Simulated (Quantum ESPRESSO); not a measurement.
# AgBr (Fm-3m): functionals and potentials for phonons, part 3 of 4

Aim: how far do the phonons of AgBr (Fm-3m) hang on the functional and the potentials?

Quantum ESPRESSO 7.5; DFT LDA, scalar-relativistic, plane waves, PseudoDojo norm-conserving pseudopotentials.

So far, highest optical zone-centre mode (no LO-TO term) (cm⁻¹): step 6 (modes with the sum rule) 96.8.

The database entry behind the starting cell differs from later determinations by our own check (about 0.6 % short of the room-temperature cell), so it need not match the best structure at ambient conditions.

**9. Ground state, PBE, PseudoDojo NC**

Level of this step: DFT PBE, scalar-relativistic, plane waves, PseudoDojo norm-conserving pseudopotentials (Quantum ESPRESSO).

Input file scf.in:

```
&CONTROL
  calculation = 'scf'
  prefix      = 'x'
  outdir      = './tmp'
  pseudo_dir  = './pseudo'
  tprnfor     = .true.
  tstress     = .true.
/
&SYSTEM
  ibrav       = 0
  nat         = 2
  ntyp        = 2
  ecutwfc     = 82.0
  occupations = 'fixed'
  nbnd        = 15
/
&ELECTRONS
  conv_thr         = 1.0d-12
  mixing_beta      = 0.7
  electron_maxstep = 100
/
ATOMIC_SPECIES
 Ag    107.8682  Ag.upf
 Br     79.9040  Br.upf
CELL_PARAMETERS angstrom
     0.000000000    2.919680488    2.919680488
     2.919680488    0.000000000    2.919680488
     2.919680488    2.919680488    0.000000000
ATOMIC_POSITIONS crystal
 Ag     0.000000000   0.000000000   0.000000000
 Br     0.500000000   0.500000000   0.500000000
K_POINTS automatic
 10 10 10 0 0 0
```

Command:

```
OMP_NUM_THREADS=1 mpirun -n 4 pw.x -nk 4 -in scf.in > scf.out
```

The log of the run:

```text
[banners, grids, parts of the stress and lines that vanish by symmetry left out]
[banner, memory and clock lines left out]
Program PWSCF v.7.5

[...]
kinetic-energy cutoff     =      82.0000  Ry
     charge density cutoff     =     328.0000  Ry
     scf convergence threshold =      1.0E-12
[...]
Exchange-correlation= PBE
                           (   1   4   3   4   0   0   0)
[...]
48 Sym. Ops., with inversion, found
[...]
number of k points=    47
[...]
End of self-consistent calculation
[...]
highest occupied, lowest unoccupied level (ev):     7.3993    8.0875
!    total energy              =    -341.55117161 Ry
[...]
convergence has been achieved in  11 iterations
[...]
atom    1 type  1   force =     0.00000000   -0.00000000    0.00000000
     atom    2 type  2   force =    -0.00000000    0.00000000   -0.00000000
     Total force =     0.000000     Total SCF correction =     0.000000
[...]
total   stress  (Ry/bohr**3)                   (kbar)     P=       -0.64
[...]
XML data file, charge density, pseudopotentials, collected wavefunctions
```

The job ended after 32 s (4 MPI ranks of Intel Xeon at 2.70GHz, shared host).

Read from the output:

```yaml
pressure: -0.064 GPa
gap_on_the_k_mesh: 0.6882 eV
```

**10. Linear response at Γ, PBE, PseudoDojo NC**

It starts from a fresh copy of the ground state of step 9.

Input file ph.in:

```
phonons
&INPUTPH
  prefix = 'x'
  outdir = './tmp'
  fildyn = 'g.dyn'
  tr2_ph = 1.0d-18
  epsil  = .true.
/
0.000000000000 0.000000000000 0.000000000000
```

Command:

```
OMP_NUM_THREADS=1 mpirun -n 4 ph.x -nk 4 -in ph.in > ph.out
```

The log of the run:

```text
[banners, grids, parts of the stress and lines that vanish by symmetry left out]
[banner, memory and clock lines left out]
Program PHONON v.7.5

[...]
Exchange-correlation= PBE
                           (   1   4   3   4   0   0   0)
[...]
kinetic-energy cut-off    =      82.0000  Ry
     charge density cut-off    =     328.0000  Ry
     convergence threshold     =      1.0E-18
[...]
Exchange-correlation= PBE
                           (   1   4   3   4   0   0   0)
[...]
q = (   0.0000000   0.0000000   0.0000000 )
     49 Sym.Ops. (with q -> -q+G )
     G cutoff =  505.8392  (  33775 G-vectors)     FFT grid: ( 45, 45, 45)
     number of k points=    47
[...]
Mode symmetry, O_h (m-3m)  point group:
[...]
Dielectric constant
[...]
End of electric fields calculation
          Dielectric constant in cartesian axis
          (       5.924122333      -0.000000000      -0.000000000 )
[...]
Ey  (        0.00000        1.54454       -0.00000 )
      Ez  (        0.00000        0.00000        1.54454 )
           atom    2  Br    Mean Z*:       -1.54570
      Ex  (       -1.54570       -0.00000       -0.00000 )
      Ey  (       -0.00000       -1.54570       -0.00000 )
      Ez  (       -0.00000       -0.00000       -1.54570 )
          Effective charges Sum: Mean:       -0.00116
[...]
Effective charges (d Force / dE) in cartesian axis with asr applied:
           atom    1  Ag    Mean Z*:        1.54512
[...]
atom    2  Br    Mean Z*:       -1.54512
[...]
q = (    0.000000000   0.000000000   0.000000000 )
[...]
freq (    1) =      -0.057341 [THz] =      -1.912688 [cm-1]
     freq (    2) =      -0.057341 [THz] =      -1.912688 [cm-1]
     freq (    3) =      -0.057341 [THz] =      -1.912688 [cm-1]
     freq (    4) =       2.042526 [THz] =      68.131333 [cm-1]
     freq (    5) =       2.042526 [THz] =      68.131333 [cm-1]
     freq (    6) =       2.042526 [THz] =      68.131333 [cm-1]
[...]
Mode symmetry, O_h (m-3m)  point group:
     freq (   1-   3) =         -1.9  [cm-1]   --> T_1u G_15  G_4- I
     freq (   4-   6) =         68.1  [cm-1]   --> T_1u G_15  G_4- I
```

Run time: 12 min. Hardware: 4 MPI ranks; 47 min of CPU time.

This step gave:

```
miss of the charge sum rule                                       : 0.001160 e
largest acoustic frequency at the zone centre before the sum rule : -1.91 cm⁻¹
highest optical zone-centre mode (no LO-TO term)                  : 68.13 cm⁻¹
lowest optical zone-centre mode                                   : 68.13 cm⁻¹
mean high-frequency dielectric constant                           : 5.924
largest Born charge in size (third of the trace)                  : 1.546 e
```

Born charge (rows field, columns displacement), before the sum rule (e), principal values of the symmetric part by kind of site:

| atom | atoms with these values | low | middle | high | mean |
| --- | --- | --- | --- | --- | --- |
| Ag1 | 1 | 1.54 | 1.54 | 1.54 | 1.54 |
| Br2 | 1 | -1.55 | -1.55 | -1.55 | -1.55 |

In full for Ag1:

```
1.54 0.00 0.00
0.00 1.54 0.00
0.00 0.00 1.54
```

The acoustic modes at Γ come out as far as 1.9 cm⁻¹ from zero, where they should vanish, a small numerical error; the Born charges miss their sum rule by 0.0012 e, which is good.

**11. Zone-centre analysis, PBE, PseudoDojo NC**

Input file dynmat.in:

```
&INPUT
  fildyn = 'g.dyn'
  asr    = 'simple'
  fileig = 'dynmat.eig'
  lperm  = .true.
/
```

Command:

```
dynmat.x -in dynmat.in > dynmat.out
```

The log of the run:

```text
[banners, grids, parts of the stress and lines that vanish by symmetry left out]
[banner, memory and clock lines left out]
Program DYNMAT v.7.5

     Reading Dynamical Matrix from file g.dyn
     ...Force constants read
     ...epsilon and Z* read
     A direction for q was not specified:TO-LO splitting will be absent

     Polarizability (A^3 units)
     multiply by 0.378591 for Clausius-Mossotti correction
        19.505404   -0.000000   -0.000000
        -0.000000   19.505404   -0.000000
[...]
IR activities are in (D/A)^2/amu units

# mode   [cm-1]    [THz]      IR
    1     -0.00   -0.0000    0.0000
    2     -0.00   -0.0000    0.0000
    3     -0.00   -0.0000    0.0000
    4     68.15    2.0432    1.2000
    5     68.15    2.0432    1.2000
    6     68.15    2.0432    1.2000

Electronic dielectric permittivity tensor (relative, adimensional)
[...]
... with zone-center polar mode contributions
[...]
0.000000   16.992674    0.000000
         0.000000    0.000000   16.992674
```

Elapsed: 0.76 s, on 1 thread.

This step gave:

| Property | Result |
| --- | --- |
| highest optical zone-centre mode (no LO-TO term) | 68.15 cm⁻¹ |
| lowest optical zone-centre mode | 68.15 cm⁻¹ |
| mean static dielectric constant | 16.99 |

Unit eigenvectors of the mass-weighted matrix after the sum rule; no LO-TO term. Modes at Γ, with each element's share of the kinetic energy:

| mode | frequency (cm⁻¹) | symmetry | Ag % | Br % |
| --- | --- | --- | --- | --- |
| 1 | 0.0 | acoustic | 57 | 43 |
| 2 | 0.0 | acoustic | 57 | 43 |
| 3 | 0.0 | acoustic | 57 | 43 |
| 4 | 68.2 | T1u | 43 | 57 |
| 5 | 68.2 | T1u | 43 | 57 |
| 6 | 68.2 | T1u | 43 | 57 |

With PBE and PseudoDojo NC the highest optical mode lies at 68 cm⁻¹, -29.6 % from the first level, in a cell 14.4 % larger.

**12. A frozen mode, PBE, PseudoDojo NC**

The atoms are moved along one mode, by 0.015 Å at most in any Cartesian component, and the restoring forces give its frequency without the response code: a check of the response kernel of this functional.

Input file frozen.in:

```
&CONTROL
  calculation = 'scf'
  prefix      = 'x'
  outdir      = './tmp'
  pseudo_dir  = './pseudo'
  tprnfor     = .true.
/
&SYSTEM
  ibrav       = 0
  nat         = 2
  ntyp        = 2
  ecutwfc     = 82.0
  occupations = 'fixed'
  nbnd        = 15
/
&ELECTRONS
  conv_thr         = 1.0d-11
  mixing_beta      = 0.7
  electron_maxstep = 100
/
ATOMIC_SPECIES
 Ag    107.8682  Ag.upf
 Br     79.9040  Br.upf
CELL_PARAMETERS angstrom
     0.000000000    2.919680488    2.919680488
     2.919680488    0.000000000    2.919680488
     2.919680488    2.919680488    0.000000000
ATOMIC_POSITIONS crystal
 Ag     0.001902825  -0.001902825  -0.001902825
 Br     0.497431226   0.502568774   0.502568774
K_POINTS automatic
 10 10 10 0 0 0
```

Command:

```
OMP_NUM_THREADS=1 mpirun -n 4 pw.x -nk 4 -in frozen.in > frozen.out
```

The log of the run:

```text
[banner, memory and clock lines left out]
Program PWSCF v.7.5

     Message from routine setup:
     using ibrav=0 with symmetry is DISCOURAGED, use correct ibrav instead

     G-vector sticks info

     bravais-lattice index     =            0
     lattice parameter (alat)  =       7.8028  a.u.
     unit-cell volume          =     335.9175 (a.u.)^3
     number of atoms/cell      =            2
     number of atomic types    =            2
     number of electrons       =        26.00
     number of Kohn-Sham states=           15
     kinetic-energy cutoff     =      82.0000  Ry
     charge density cutoff     =     328.0000  Ry
     scf convergence threshold =      1.0E-11
     mixing beta               =       0.7000
     number of iterations used =            8  plain     mixing
     Exchange-correlation= PBE
                           (   1   4   3   4   0   0   0)

     celldm(1)=   7.802777  celldm(2)=   0.000000  celldm(3)=   0.000000
     celldm(4)=   0.000000  celldm(5)=   0.000000  celldm(6)=   0.000000

     crystal axes: (cart. coord. in units of alat)
               a(1) = (   0.000000   0.707107   0.707107 )
               a(2) = (   0.707107   0.000000   0.707107 )
               a(3) = (   0.707107   0.707107   0.000000 )

     reciprocal axes: (cart. coord. in units 2 pi/alat)
               b(1) = ( -0.707107  0.707107  0.707107 )
               b(2) = (  0.707107 -0.707107  0.707107 )
               b(3) = (  0.707107  0.707107 -0.707107 )

     PseudoPot. # 1 for Ag read from file:
     ./pseudo/Ag.upf
     Pseudo is Norm-conserving + core correction, Zval = 19.0
     Using radial grid of 1538 points,  6 beta functions with:
                l(1) =   0
                l(2) =   0
                l(3) =   1
                l(4) =   1
                l(5) =   2
                l(6) =   2

     PseudoPot. # 2 for Br read from file:
     ./pseudo/Br.upf
     Pseudo is Norm-conserving + core correction, Zval =  7.0
     Using radial grid of 1098 points,  6 beta functions with:
                l(1) =   0
                l(2) =   0
                l(3) =   1
                l(4) =   1
                l(5) =   2
                l(6) =   2

     atomic species   valence    mass     pseudopotential
     Ag               19.00   107.86820     Ag( 1.00)
     Br                7.00    79.90400     Br( 1.00)

      8 Sym. Ops. (no inversion) found

   Cartesian axes

     site n.     atom                  positions (alat units)
         1        Ag     tau(   1) = (  -0.0026910   0.0000000  -0.0000000  )
         2        Br     tau(   2) = (   0.7107396   0.7071068   0.7071068  )

     number of k points=   102

     Number of k-points >= 100: set verbosity='high' to print them.

     Dense  grid:    33775 G-vectors     FFT dimensions: (  45,  45,  45)

     Initial potential from superposition of free atoms

     starting charge      25.9995, renormalised to      26.0000
     Starting wfcs are   14 randomized atomic wfcs +    1 random wfcs

     per-process dynamical memory:    51.8 Mb

     Self-consistent Calculation

     iteration #  1     ecut=    82.00 Ry     beta= 0.70
     Davidson diagonalization with overlap
     ethr =  1.00E-02,  avg # of iterations =  3.8

     Threshold (ethr) on eigenvalues was too large:
     Diagonalizing with lowered threshold

     Davidson diagonalization with overlap
     ethr =  1.08E-04,  avg # of iterations =  3.9

     total energy              =    -341.53899240 Ry
     estimated scf accuracy    <       0.02760130 Ry

     iteration #  2     ecut=    82.00 Ry     beta= 0.70
     Davidson diagonalization with overlap
     ethr =  1.06E-04,  avg # of iterations =  2.0

     total energy              =    -341.54681056 Ry
     estimated scf accuracy    <       0.01989813 Ry

     iteration #  3     ecut=    82.00 Ry     beta= 0.70
     Davidson diagonalization with overlap
     ethr =  7.65E-05,  avg # of iterations =  2.0

     total energy              =    -341.55109179 Ry
     estimated scf accuracy    <       0.00021382 Ry

     iteration #  4     ecut=    82.00 Ry     beta= 0.70
     Davidson diagonalization with overlap
     ethr =  8.22E-07,  avg # of iterations =  3.1

     total energy              =    -341.55114892 Ry
     estimated scf accuracy    <       0.00002267 Ry

     iteration #  5     ecut=    82.00 Ry     beta= 0.70
     Davidson diagonalization with overlap
     ethr =  8.72E-08,  avg # of iterations =  2.0

     total energy              =    -341.55115171 Ry
     estimated scf accuracy    <       0.00000058 Ry

     iteration #  6     ecut=    82.00 Ry     beta= 0.70
     Davidson diagonalization with overlap
     ethr =  2.24E-09,  avg # of iterations =  2.1

     total energy              =    -341.55115189 Ry
     estimated scf accuracy    <       0.00000005 Ry

     iteration #  7     ecut=    82.00 Ry     beta= 0.70
     Davidson diagonalization with overlap
     ethr =  1.83E-10,  avg # of iterations =  2.1

     total energy              =    -341.55115190 Ry
     estimated scf accuracy    <          5.9E-09 Ry

     iteration #  8     ecut=    82.00 Ry     beta= 0.70
     Davidson diagonalization with overlap
     ethr =  2.27E-11,  avg # of iterations =  2.2

     total energy              =    -341.55115190 Ry
     estimated scf accuracy    <          3.9E-10 Ry

     iteration #  9     ecut=    82.00 Ry     beta= 0.70
     Davidson diagonalization with overlap
     ethr =  1.50E-12,  avg # of iterations =  2.1

     End of self-consistent calculation

     Number of k-points >= 100: set verbosity='high' to print the bands.

     highest occupied, lowest unoccupied level (ev):     7.3987    8.0878

!    total energy              =    -341.55115190 Ry
     estimated scf accuracy    <          9.2E-12 Ry

     The total energy is the sum of the following terms:
     one-electron contribution =    -194.80685916 Ry
     hartree contribution      =     106.57950683 Ry
     xc contribution           =     -56.70771164 Ry
     ewald contribution        =    -196.61608793 Ry

     convergence has been achieved in   9 iterations

     Forces acting on atoms (cartesian axes, Ry/au):

     atom    1 type  1   force =     0.00080073    0.00000000   -0.00000000
     atom    2 type  2   force =    -0.00080073   -0.00000000    0.00000000

     Total force =     0.001132     Total SCF correction =     0.000001

     XML data file, charge density, pseudopotentials, collected wavefunctions
```

Run time: 43 s. Hardware: 4 MPI ranks.

Read from the output:

| Item | Value |
| --- | --- |
| gap on the k-mesh | 0.6891 eV |
| frequency from the forces | 68.3 cm⁻¹ |
| frequency from linear response | 68.2 cm⁻¹ |

The forces give 68.3 cm⁻¹ against 68.2 cm⁻¹ from linear response after the sum rule.

**13. Modes along a direction of q (0 0 1)**

Input file dynmat.in:

```
&INPUT
  fildyn = 'g.dyn'
  asr    = 'simple'
  fileig = 'dynmat.eig'
  q(1)   = 0.0
  q(2)   = 0.0
  q(3)   = 1.0
/
```

Command:

```
dynmat.x -in dynmat.in > dynmat.out
```

The log of the run:

```text
[banner, memory and clock lines left out]
Program DYNMAT v.7.5

     Reading Dynamical Matrix from file g.dyn
     ...Force constants read
     ...epsilon and Z* read

     Polarizability (A^3 units)
     multiply by 0.378591 for Clausius-Mossotti correction
        19.505404   -0.000000   -0.000000
        -0.000000   19.505404   -0.000000
        -0.000000   -0.000000   19.505404

     IR activities are in (D/A)^2/amu units

# mode   [cm-1]    [THz]      IR
    1     -0.00   -0.0000    0.0000
    2     -0.00   -0.0000    0.0000
    3      0.00    0.0000    0.0000
    4     68.15    2.0432    1.2000
    5     68.15    2.0432    1.2000
    6    115.43    3.4605    1.2000
```

Wall time 0.74 s (1 thread).

This step gave:

```yaml
highest_mode_moved_by_the_lo_to_term: 115.4 cm⁻¹
```

Zone-centre frequencies as printed; negative means imaginary. Modes:

| mode | frequency (cm⁻¹) |
| --- | --- |
| 1 | 0 |
| 2 | 0 |
| 3 | 0 |
| 4 | 68.15 |
| 5 | 68.15 |
| 6 | 115.4 |

The field moves one mode, from 68 to 115 cm⁻¹; the others stay.

**14. Relaxing the cell and atoms, PBEsol, PseudoDojo NC**

The potential files change with the level, under the same file names as before.

This step: DFT PBEsol, scalar-relativistic, plane waves, PseudoDojo norm-conserving pseudopotentials (Quantum ESPRESSO 7.5).

Input file relax.in:

```
&CONTROL
  calculation   = 'vc-relax'
  prefix        = 'x'
  outdir        = './tmp'
  pseudo_dir    = './pseudo'
  tprnfor       = .true.
  tstress       = .true.
  forc_conv_thr = 2.0d-05
  etot_conv_thr = 1.0d-07
  nstep         = 40
/
&SYSTEM
  ibrav       = 0
  nat         = 2
  ntyp        = 2
  ecutwfc     = 98
  occupations = 'fixed'
  nbnd        = 15
/
&ELECTRONS
  conv_thr         = 1.0d-11
  mixing_beta      = 0.7
  electron_maxstep = 100
/
&IONS
/
&CELL
  press_conv_thr = 0.2
/
ATOMIC_SPECIES
 Ag    107.8682  Ag.upf
 Br     79.9040  Br.upf
CELL_PARAMETERS angstrom
     0.000000000    2.791641144    2.791641144
     2.791641144    0.000000000    2.791641144
     2.791641144    2.791641144    0.000000000
ATOMIC_POSITIONS crystal
 Ag     0.000000000   0.000000000   0.000000000
 Br     0.500000000   0.500000000   0.500000000
K_POINTS automatic
 10 10 10 0 0 0
```

Command:

```
OMP_NUM_THREADS=1 mpirun -n 4 pw.x -nk 4 -in relax.in > relax.out
```

The log of the run:

```text
[banners, grids, parts of the stress and lines that vanish by symmetry left out]
[banner, memory and clock lines left out]
Program PWSCF v.7.5

[...]
kinetic-energy cutoff     =      98.0000  Ry
     charge density cutoff     =     392.0000  Ry
     scf convergence threshold =      1.0E-11
[...]
energy convergence thresh.=      1.0E-07
     force convergence thresh. =      2.0E-05
     press convergence thresh. =      2.0E-01
     Exchange-correlation= PBESOL
                           (   1   4  10   8   0   0   0)
[...]
48 Sym. Ops., with inversion, found
[...]
number of k points=    47
[...]
End of self-consistent calculation
[...]
highest occupied, lowest unoccupied level (ev):     9.5897   10.0921
!    total energy              =    -341.26592833 Ry
[...]
convergence has been achieved in   9 iterations
[...]
kinetic-energy cutoff     =      98.0000  Ry
     charge density cutoff     =     392.0000  Ry
     scf convergence threshold =      1.0E-13
[...]
press convergence thresh. =      2.0E-01
     Exchange-correlation= PBESOL
                           (   1   4  10   8   0   0   0)
[...]
48 Sym. Ops., with inversion, found
[...]
number of k points=    47
[...]
End of self-consistent calculation
[...]
highest occupied, lowest unoccupied level (ev):     8.7203    9.2189
!    total energy              =    -341.26728565 Ry
[...]
convergence has been achieved in  11 iterations
[...]
atom    1 type  1   force =     0.00000000    0.00000000    0.00000000
     atom    2 type  2   force =     0.00000000    0.00000000    0.00000000
     Total force =     0.000000     Total SCF correction =     0.000000
[...]
total   stress  (Ry/bohr**3)                   (kbar)     P=        0.00
[...]
XML data file, charge density, pseudopotentials, collected wavefunctions
```

It took 2.2 min on 4 MPI ranks.

Relaxation path:

| step | energy less that of the first step (eV) | largest force (eV/Å) | pressure (GPa) | volume (Å³) |
| --- | --- | --- | --- | --- |
| 1 | 0.0000 | 0.0000 | 2.89 | 43.51 |
| 2 | -0.0096 | 0.0000 | 1.93 | 44.16 |
| 3 | -0.0161 | 0.0000 | 0.97 | 44.87 |
| 4 | -0.0184 | 0.0000 | 0.06 | 45.61 |
| 5 | -0.0184 | 0.0000 | 0.00 | 45.66 |
| 6 | -0.0184 | 0.0000 | 0.00 | 45.66 |
| 7 | -0.0185 | 0.0000 | 0.00 | 45.66 |

| conventional cell, symmetrised | before | after | change |
| --- | --- | --- | --- |
| a (Å) | 5.583 | 5.674 | +1.6 % |
| b (Å) | 5.583 | 5.674 | +1.6 % |
| c (Å) | 5.583 | 5.674 | +1.6 % |
| volume (Å³/atom) | 21.76 | 22.83 | +4.9 % |

The relaxed structure:

```cif
data_structure
_symmetry_space_group_name_H-M 'P 1'
_symmetry_Int_Tables_number 1
_cell_length_a 4.0120
_cell_length_b 4.0120
_cell_length_c 4.0120
_cell_angle_alpha 60.000
_cell_angle_beta 60.000
_cell_angle_gamma 60.000
_cell_volume 45.66
loop_
_atom_site_label
_atom_site_type_symbol
_atom_site_fract_x
_atom_site_fract_y
_atom_site_fract_z
_atom_site_occupancy
Ag1 Ag 0.00000 0.00000 0.00000 1
Br2 Br 0.50000 0.50000 0.50000 1
```

This step gave:

* volume per atom: 22.83 Å³
* pressure: 0 GPa
* gap on the k-mesh: 0.4986 eV

The volume changes by +4.9 % from the cell with which this run began.

(Continued in part 4 of 4.)

[Host names and launcher messages were left out of these logs when they were recorded.]

[Logs are printed without paths, hosts, clocks, repeated set-up lines and the standing remarks that a program may print on its own settings, such as how far it seeks lower states.]

[Hosts, paths, dates, database ids (printed as entryN), source tags and the programs' standing remarks are cut or masked in the printed files.]
